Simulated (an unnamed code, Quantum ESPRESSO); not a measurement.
**AgCl (Chlorargyrite): modes at Γ and the response to a field**

Aim: the zone-centre modes of AgCl (Chlorargyrite).

Calculated with Quantum ESPRESSO 7.5; DFT PBE, scalar-relativistic, plane waves, PseudoDojo norm-conserving pseudopotentials.

Most raw output is cut from this account.

The database entry behind the starting cell differs from later determinations by our own check (an axis about 1.4 % short against later determinations), so it need not match the best structure at ambient conditions.

## Step 1: Starting point

It takes space group Fm-3m (No. 225, cubic). The conventional cell has a = 5.470 Å, b = 5.470 Å, c = 5.470 Å, α = 90.00°, β = 90.00°, γ = 90.00°. Ag has 6 Cl at 2.73 Å nearest. Nearest to Cl lie 6 Ag at 2.73 Å. Farther neighbours and most contacts between anions are not listed.

## Step 2: A probe with smearing

Before anything dear is run, a loose run with smearing shows whether this is a metal and how far the cell is from rest.

File probe.in:

```
&control
   calculation = 'scf'
   prefix = 'x'
   outdir = './tmp'
   pseudo_dir = './pseudo'
   tprnfor = .true.
   tstress = .true.
   verbosity = 'high'
/
&system
   ibrav = 0
   nat = 2
   ntyp = 2
   ecutwfc = 82.0
   occupations = 'smearing'
   smearing = 'gaussian'
   degauss = 0.01
/
&electrons
   conv_thr = 1.0d-07
   mixing_beta = 0.7
   electron_maxstep = 100
/
ATOMIC_SPECIES
 Ag    107.8682  Ag.upf
 Cl     35.4500  Cl.upf
CELL_PARAMETERS angstrom
    -2.735000000    0.000000000    2.735000000
     0.000000000    2.735000000    2.735000000
    -2.735000000    2.735000000    0.000000000
ATOMIC_POSITIONS crystal
 Ag     0.000000000   0.000000000   0.000000000
 Cl     0.500000000   0.500000000   0.500000000
K_POINTS automatic
 6 6 6 0 0 0
```

Started as:

```bash
$ OMP_NUM_THREADS=1 mpirun -n 4 pw.x -nk 4 -in probe.in > probe.out
```

This step gave:

```
volume per atom   : 20.46 Å³
pressure          : 3.828 GPa
gap on the k-mesh : 0.9059 eV
```

A gap of 0.91 eV opens on this mesh, so the crystal is taken as an insulator; the start stands at 3.8 GPa.

## Step 3: Relaxing the cell and atoms

Frequencies change by per cents with a per cent of volume, so the structure is first brought to rest at this level of theory.

File relax.in:

```
&control
   calculation = 'vc-relax'
   prefix = 'x'
   outdir = './tmp'
   pseudo_dir = './pseudo'
   tprnfor = .true.
   tstress = .true.
   forc_conv_thr = 2.0d-05
   etot_conv_thr = 1.0d-07
   nstep = 40
/
&system
   ibrav = 0
   nat = 2
   ntyp = 2
   ecutwfc = 82.0
   occupations = 'fixed'
   nbnd = 15
/
&electrons
   conv_thr = 1.0d-11
   mixing_beta = 0.7
   electron_maxstep = 100
/
&ions
/
&cell
   press_conv_thr = 0.1
/
ATOMIC_SPECIES
 Ag    107.8682  Ag.upf
 Cl     35.4500  Cl.upf
CELL_PARAMETERS angstrom
    -2.735000000    0.000000000    2.735000000
     0.000000000    2.735000000    2.735000000
    -2.735000000    2.735000000    0.000000000
ATOMIC_POSITIONS crystal
 Ag     0.000000000   0.000000000   0.000000000
 Cl     0.500000000   0.500000000   0.500000000
K_POINTS automatic
 8 8 8 0 0 0
```

Started as:

```bash
$ OMP_NUM_THREADS=1 mpirun -n 4 pw.x -nk 4 -in relax.in > relax.out
```

The steps of the relaxation:

```
step  energy less that of the first step (eV)  largest force (eV/Å)  pressure (GPa)  volume (Å³)
   1                                   0.0000                0.0000            3.84        40.92
   2                                  -0.0163                0.0000            2.66        41.72
   3                                  -0.0278                0.0000            1.47        42.62
   4                                  -0.0335                0.0000            0.11        43.80
   5                                  -0.0335                0.0000            0.01        43.90
   6                                  -0.0335                0.0000            0.00        43.90
   7                                  -0.0363                0.0000            0.17        43.90
```

```
conventional cell, symmetrised  before  after  change
                         a (Å)   5.470  5.600  +2.4 %
                         b (Å)   5.470  5.600  +2.4 %
                         c (Å)   5.470  5.600  +2.4 %
              volume (Å³/atom)   20.46  21.95  +7.3 %
```

The relaxed structure:

```
CELL_PARAMETERS angstrom
-2.79995 0.00000 2.79995
0.00000 2.79995 2.79995
-2.79995 2.79995 0.00000
ATOMIC_POSITIONS crystal
Ag 0.00000 0.00000 0.00000
Cl 0.50000 0.50000 0.50000
```

The last row of the table of steps is pw.x's closing run on a basis chosen anew for the final cell, so its energy can jump.

Read from the output:

- volume per atom: 21.95 Å³
- pressure: 0.1720 GPa
- gap on the k-mesh: 0.9218 eV

The volume changes by +7.3 % from the cell with which this run began.

## Step 4: Self-consistent run for the response

The response is built on this ground state, so it is converged far tighter than an energy would need. With a gap, occupations are fixed, which also allows the response to an electric field.

File scf.in:

```
&control
   calculation = 'scf'
   prefix = 'x'
   outdir = './tmp'
   pseudo_dir = './pseudo'
   tprnfor = .true.
   tstress = .true.
/
&system
   ibrav = 0
   nat = 2
   ntyp = 2
   ecutwfc = 82.0
   occupations = 'fixed'
   nbnd = 15
/
&electrons
   conv_thr = 1.0d-12
   mixing_beta = 0.7
   electron_maxstep = 100
/
ATOMIC_SPECIES
 Ag    107.8682  Ag.upf
 Cl     35.4500  Cl.upf
CELL_PARAMETERS angstrom
    -2.799953750    0.000000000    2.799953750
     0.000000000    2.799953750    2.799953750
    -2.799953750    2.799953750    0.000000000
ATOMIC_POSITIONS crystal
 Ag     0.000000000   0.000000000   0.000000000
 Cl     0.500000000   0.500000000   0.500000000
K_POINTS automatic
 8 8 8 0 0 0
```

Started as:

```bash
$ OMP_NUM_THREADS=1 mpirun -n 4 pw.x -nk 4 -in scf.in > scf.out
```

The cell stands at 0.17 GPa, close enough for phonons.

## Step 5: Zone-centre response

At q = 0 one unit cell holds all displacements; symmetry groups them into irreducible representations that are solved one by one. The response to a field gives ε∞ and the Born charges, which polar modes need.

File ph.in:

```
phonons
&inputph
   prefix = 'x'
   outdir = './tmp'
   fildyn = 'g.dyn'
   tr2_ph = 1.0d-18
   epsil = .true.
/
0.000000000 0.000000000 0.000000000
```

Started as:

```bash
$ OMP_NUM_THREADS=1 mpirun -n 4 ph.x -nk 4 -in ph.in > ph.out
```

This step gave:

```yaml
miss_of_the_charge_sum_rule: 0.001770 e
largest_acoustic_frequency_at_the_zone_centre_before_the_sum_rule: 2.21 cm⁻¹
highest_optical_zone_centre_mode_no_lo_to_term: 95.28 cm⁻¹
lowest_optical_zone_centre_mode: 95.28 cm⁻¹
mean_high_frequency_dielectric_constant: 5.002
largest_born_charge_in_size_third_of_the_trace: 1.456 e
```

Born charge (rows field, columns displacement), before the sum rule (e), principal values of the symmetric part by kind of site:

| atom | atoms with these values | low | middle | high | mean |
| --- | --- | --- | --- | --- | --- |
| Ag1 | 1 | 1.45 | 1.45 | 1.45 | 1.45 |
| Cl2 | 1 | -1.46 | -1.46 | -1.46 | -1.46 |

In full for Cl2:

```
-1.46  0.00  0.00
 0.00 -1.46  0.00
 0.00  0.00 -1.46
```

High-frequency dielectric tensor:

```
5.00 0.00 0.00
0.00 5.00 0.00
0.00 0.00 5.00
```

The acoustic modes at Γ come out as far as 2.2 cm⁻¹ from zero, where they should vanish, a small numerical error; the Born charges miss their sum rule by 0.0018 e, which is good.

## Step 6: Modes with the sum rule

A rigid shift of the crystal must cost nothing, but grids and finite bases break this; the acoustic sum rule is imposed before the matrix is diagonalised again. With Born charges the intensities follow, and the static dielectric tensor.

File dynmat.in:

```
&input
   fildyn = 'g.dyn'
   asr = 'simple'
   fileig = 'dynmat.eig'
   lperm = .true.
/
```

Started as:

```bash
$ dynmat.x -in dynmat.in > dynmat.out
```

Read from the output:

```
highest optical zone-centre mode (no LO-TO term) : 95.3 cm⁻¹
lowest optical zone-centre mode                  : 95.3 cm⁻¹
mean static dielectric constant                  : 14.79
```

Unit eigenvectors of the mass-weighted matrix after the sum rule; no LO-TO term. Modes at Γ, with each element's share of the kinetic energy:

| mode | frequency (cm⁻¹) | symmetry | Ag % | Cl % |
| --- | --- | --- | --- | --- |
| 1 | 0.0 | acoustic | 75 | 25 |
| 2 | 0.0 | acoustic | 75 | 25 |
| 3 | 0.0 | acoustic | 75 | 25 |
| 4 | 95.3 | T1u | 25 | 75 |
| 5 | 95.3 | T1u | 25 | 75 |
| 6 | 95.3 | T1u | 25 | 75 |

Displacements in mode 5 (95.3 cm⁻¹), the largest set to 1:
```
Ag1  0.00  0.00 -0.33
Cl2  0.00  0.00  1.00
```

Degenerate modes summed, no LO-TO term. Lines of the infrared spectrum (strongest = 100):

```
position (cm⁻¹)  lines merged  label  IR intensity, relative
             95             3    T1u                     100
```

Static dielectric tensor (ions relaxed, fixed cell):

```
14.79  0.00  0.00
 0.00 14.79  0.00
 0.00  0.00 14.79
```

The rule moves no optical mode by more than 0.1 cm⁻¹.

## Step 7: Sum rules set otherwise: a sum rule for molecules or wires on a crystal

This rule also removes rotations, which suits molecules and not a crystal; it is tried to see the harm.

File dynmat.in:

```
&input
   fildyn = 'g.dyn'
   asr = 'zero-dim'
   fileig = 'dynmat.eig'
   lperm = .true.
/
```

Started as:

```bash
$ dynmat.x -in dynmat.in > dynmat.out
```

The run ended normally, but on settings that are not sound.

The fault: a sum rule for molecules or wires on a crystal; 2 optical modes are projected out to zero frequency, as if they were rotations, and the static dielectric tensor is spoilt.

For a crystal the rule has to be 'simple' or 'crystal'.

Zone-centre frequencies as printed; negative means imaginary. Modes:

```
mode  frequency (cm⁻¹)
   1                 0
   2                 0
   3                 0
   4                 0
   5                 0
   6             95.33
```

## Step 8: Sum rules set otherwise (asr no)

Without the rule the raw error of the acoustic modes shows.

File dynmat.in:

```
&input
   fildyn = 'g.dyn'
   asr = 'no'
   fileig = 'dynmat.eig'
   lperm = .true.
/
```

Started as:

```bash
$ dynmat.x -in dynmat.in > dynmat.out
```

This step gave:

| Property | Result |
| --- | --- |
| highest optical zone-centre mode (no LO-TO term) | 95.28 cm⁻¹ |
| lowest optical zone-centre mode | 95.28 cm⁻¹ |
| mean static dielectric constant | 14.80 |

Zone-centre frequencies as printed; negative means imaginary. Modes:

```
mode  frequency (cm⁻¹)
   1              2.21
   2              2.21
   3              2.21
   4             95.28
   5             95.28
   6             95.28
```

Against the first rule no mode moves by more than 2.3 cm⁻¹.

## Step 9: The LO-TO splitting (1 0 0)

A longitudinal polar mode sets up a macroscopic field that stiffens it; the term hangs on the direction from which q goes to zero.

File dynmat.in:

```
&input
   fildyn = 'g.dyn'
   asr = 'simple'
   fileig = 'dynmat.eig'
   q(1) = 1.0
   q(2) = 0.0
   q(3) = 0.0
/
```

Started as:

```bash
$ dynmat.x -in dynmat.in > dynmat.out
```

Numbers from this step:

```
highest mode moved by the LO-TO term : 163.9 cm⁻¹
```

Zone-centre frequencies as printed; negative means imaginary. Modes:

```
mode  frequency (cm⁻¹)
   1                 0
   2                 0
   3                 0
   4              95.3
   5              95.3
   6             163.9
```

The field moves one mode, from 95 to 164 cm⁻¹; the others stay.

## Step 10: The same in the unnamed code

The same cell goes through another code, with its own cutoff. It uses its own PAW datasets, so the potentials differ. Its k mesh is centred on Γ.

This step: DFT PBE, scalar-relativistic, plane waves, PAW (unnamed code).

File input.yaml:

```yaml
crystal:
  lattice:
    - [-2.79995375, 0.0, 2.79995375]
    - [0.0, 2.79995375, 2.79995375]
    - [-2.79995375, 2.79995375, 0.0]
  atoms:
    - { symbol: Ag, position: [0.0, 0.0, 0.0] }
    - { symbol: Cl, position: [0.5, 0.5, 0.5] }
kpoints:
  mp_grid: { grid: [8, 8, 8] }
hamiltonian:
  xc: pbe
scf:
  occupations: { method: fixed }
output:
  eigenvalues: true
phonons:
  method: dfpt
  dielectric: true
  rigid_motions: translations
```

Started as:

```bash
$ dft run input.yaml --threads 4 --pin off --max-ram 8192MiB --backend cpu --events-out ev --progress --plain --runs-dir out
```

The job ended after 14 s (4 threads; peak memory 0.51 GiB; 53 s of CPU time).

This step gave:

```yaml
gap_on_the_k_mesh: 0.9205 eV
sum_rule_residual_before_enforcement: 1.57e-4 eV/Å²
miss_of_the_charge_sum_rule: 4.71e-4 e
estimated_error_of_the_dielectric_tensor: 0.01223
estimated_error_of_the_born_charges: 0.01981 e
highest_optical_zone_centre_mode_no_lo_to_term: 94.89 cm⁻¹
lowest_optical_zone_centre_mode: 94.89 cm⁻¹
largest_born_charge_in_size_third_of_the_trace: 1.454 e
mean_static_dielectric_constant: 14.86
highest_mode_moved_by_the_lo_to_term: 163.6 cm⁻¹
```

Transverse modes. Infrared lines, with heights relative to the strongest:

| position (cm⁻¹) | label | IR intensity ((D/Å)²/amu), degenerate modes summed, relative |
| --- | --- | --- |
| 95 | T1u | 100 |

## Step 11: The two compared: QE PseudoDojo and the unnamed code, PAW

Worked out from the results:

| Property | Result |
| --- | --- |
| root-mean-square difference | 0.41 cm⁻¹ |
| largest difference | 0.41 cm⁻¹ |

Frequencies side by side, by row:

```
q (reciprocal lattice)  mode  QE PseudoDojo (cm⁻¹)  unnamed, PAW (cm⁻¹)
                 0 0 0     1                     0                   0
                 0 0 0     2                     0                   0
                 0 0 0     3                     0                   0
                 0 0 0     4                  95.3               94.89
                 0 0 0     5                  95.3               94.89
                 0 0 0     6                  95.3               94.89
```

The two runs side by side. Further quantities:

```
                                                                               quantity  QE PseudoDojo  unnamed, PAW
                                                                                mean ε∞          5.002        5.002
largest Born charge in size (e; the first before, the second after the charge sum rule)          1.456        1.454
```

At the zone centre the largest difference (acoustic modes at Γ apart) is 0.4 % of the highest mode.

## Step 12: What came out

| Quantity | Value |
| --- | --- |
| space group after relaxation | Fm-3m |
| volume per atom | 22.0 Å³ |
| gap on the k-mesh | 0.922 eV |
| highest optical zone-centre mode (no LO-TO term) | 95.3 cm⁻¹ |
| highest mode moved by the LO-TO term (probably not converged in the k mesh) | 163.9 cm⁻¹ |
| mean high-frequency dielectric constant (probably not converged in the k mesh) | 5.00 |
| largest Born charge in size (third of the trace) (probably not converged in the k mesh) | 1.46 e |
| mean static dielectric constant (probably not converged in the k mesh) | 14.8 |
| imaginary optical modes at the zone centre (no q mesh in this session) | none |
| largest difference from the unnamed code, PAW | 0.41 cm⁻¹ |

**Reading.** At the PBE level the optical modes of AgCl (Chlorargyrite) at the zone centre (no LO-TO term) lie at 95 cm⁻¹. Along the directions run, the highest mode that the macroscopic field moves lies at 164 cm⁻¹. Lattice motion raises the mean dielectric constant from 5.002 to 14.79. ε∞, the Born charges and what follows from them are probably not converged in the k mesh. The Lyddane-Sachs-Teller relation holds: (ωLO/ωTO)² is 2.96 and ε₀/ε∞ is 2.96. QE PseudoDojo and the unnamed code, PAW agree to 0.41 cm⁻¹ (0.4 % of the highest mode compared) on all solved modes but the acoustic ones at Γ, without the LO-TO term. These are harmonic frequencies at zero temperature: anharmonic shifts and linewidths and thermal expansion are left out.

[Host names and launcher messages were left out of these logs when they were recorded.]

[Logs are printed without paths, hosts, clocks, repeated set-up lines and the standing remarks that a program may print on its own settings, such as how far it seeks lower states.]

[Hosts, paths, dates, database ids (printed as entryN), source tags and the programs' standing remarks are cut or masked in the printed files.]
